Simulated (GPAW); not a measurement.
P (Cmce), P K edge of atom 1, with 2 P at 2.22 Å and 1 P at 2.24 Å (distorted pyramidal, site symmetry m). Method: GPAW, LDA, excited-electron core hole (neutral cell), 16-atom cell with 7.0 Å between holes, 3×3×3 k points, dipole transitions, Gaussian full width 0.9 eV up to 4 eV, rising linearly to 3.5 eV at 25 eV.

```
P
1.0
     1.65820   -5.24200    0.00000
     1.65820    5.24200    0.00000
     0.00000    0.00000    4.37930
P
4
Direct
  0.39838 0.60162 0.41932
  0.10162 0.89838 0.91932
  0.60162 0.39838 0.58068
  0.89838 0.10162 0.08068
```

Energy from the lowest empty level; a common scale on which the isotropic spectrum has a mean of 1 over the first 20 eV.

```
E (eV)  curve 1  curve 2  curve 3
  -2.0     0.00     0.00     0.00
  -1.5     0.00     0.00     0.00
  -1.0     0.01     0.01     0.01
  -0.5     0.26     0.28     0.22
   0.0     1.43     1.43     1.06
   0.5     2.81     3.06     1.89
   1.0     2.74     3.58     2.27
   1.5     1.97     2.79     1.98
   2.0     1.82     1.95     1.41
   2.5     1.71     1.39     1.29
   3.0     1.22     1.14     1.23
   3.5     0.78     0.97     1.13
   4.0     0.79     0.92     0.80
   4.5     0.77     0.86     0.68
   5.0     0.61     0.62     0.72
   5.5     0.75     0.60     0.76
   6.0     1.02     0.79     0.90
   6.5     0.98     0.84     0.93
   7.0     0.79     0.78     0.83
   7.5     0.66     0.68     0.72
   8.0     0.57     0.57     0.68
   8.5     0.56     0.60     0.69
   9.0     0.61     0.70     0.71
   9.5     0.69     0.76     0.76
  10.0     0.78     0.77     0.86
  10.5     0.87     0.81     0.97
  11.0     0.92     0.86     1.01
  11.5     0.89     0.88     0.96
  12.0     0.81     0.87     0.88
  12.5     0.77     0.85     0.82
  13.0     0.79     0.85     0.80
  13.5     0.85     0.89     0.79
  14.0     0.90     0.92     0.78
  14.5     0.92     0.91     0.74
  15.0     0.93     0.90     0.72
  15.5     0.95     0.89     0.71
  16.0     0.96     0.89     0.74
  16.5     0.95     0.89     0.79
  17.0     0.90     0.87     0.83
  17.5     0.84     0.85     0.85
  18.0     0.78     0.83     0.87
  18.5     0.74     0.82     0.87
  19.0     0.71     0.81     0.86
  19.5     0.70     0.80     0.83
  20.0     0.70     0.79     0.78
  20.5     0.70     0.77     0.74
  21.0     0.71     0.76     0.71
  21.5     0.71     0.74     0.68
  22.0     0.70     0.71     0.67
  22.5     0.69     0.68     0.65
  23.0     0.68     0.65     0.63
  23.5     0.68     0.63     0.61
  24.0     0.67     0.61     0.58
  24.5     0.67     0.60     0.56
  25.0     0.68     0.60     0.55
  25.5     0.67     0.60     0.54
  26.0     0.67     0.60     0.54
  26.5     0.65     0.60     0.53
  27.0     0.63     0.59     0.53
  27.5     0.60     0.57     0.52
  28.0     0.58     0.56     0.52
  28.5     0.55     0.55     0.52
  29.0     0.53     0.55     0.53
```

The curves are for the electric vector along different Cartesian axes of the cell as given, averaged over the symmetry-equivalent atoms. Which is which?

Curve 1: along z, main maxima 0.7 eV (2.99), 6.2 eV (1.05) and 16.0 eV (0.96). Curve 2: along x, main maxima 0.9 eV (3.63), 6.4 eV (0.84) and 14.2 eV (0.92). Curve 3: along y, main maxima 1.0 eV (2.27), 6.3 eV (0.94) and 10.9 eV (1.01). A K edge sees empty p states on the absorber. Each direction probes the empty orbitals that point along it. The unit cell's mesh shows no gap over 0.35 eV. That is right for a metallic compound; for a small-gap or correlated insulator it would be the fault of the functional or of the assumed magnetic order, and the hole would be screened too well. The mesh is coarse (0.33 Å⁻¹ between points), so small maxima may be mesh ripples.

What the underlying runs cost (GPAW, LDA, P, cutoff 430 eV), all on 4 MPI ranks of Arm Neoverse V1, shared host:

| run | atoms | k-mesh | spectrum's k-mesh | empty bands | core hole | wall time |
| --- | --- | --- | --- | --- | --- | --- |
| SCF | 4 | 8×8×6 | – | – | – | 21 s |
| core-level spectrum | 16 | 3×3×3 | 3×3×3 | 184 | XCH | 4.2 min |

[Banner, clock and machine lines of the logs are left out without a mark of their own.]

[Logs are printed without paths, hosts, clocks, repeated set-up lines and the standing remarks that a program may print on its own settings, such as how far it seeks lower states.]

[Hosts, paths, dates, database ids (printed as entryN), source tags and the programs' standing remarks are cut or masked in the printed files.]

[Lists of maxima count a maximum above −3 eV only where it reaches 4 % of the highest in the window and stands out from its surroundings by 2 % of it (1.5 % where it reaches 55 %); shoulders and weaker maxima are passed over, and of the rest the first, up to two pre-edge ones and the few strongest are named.]
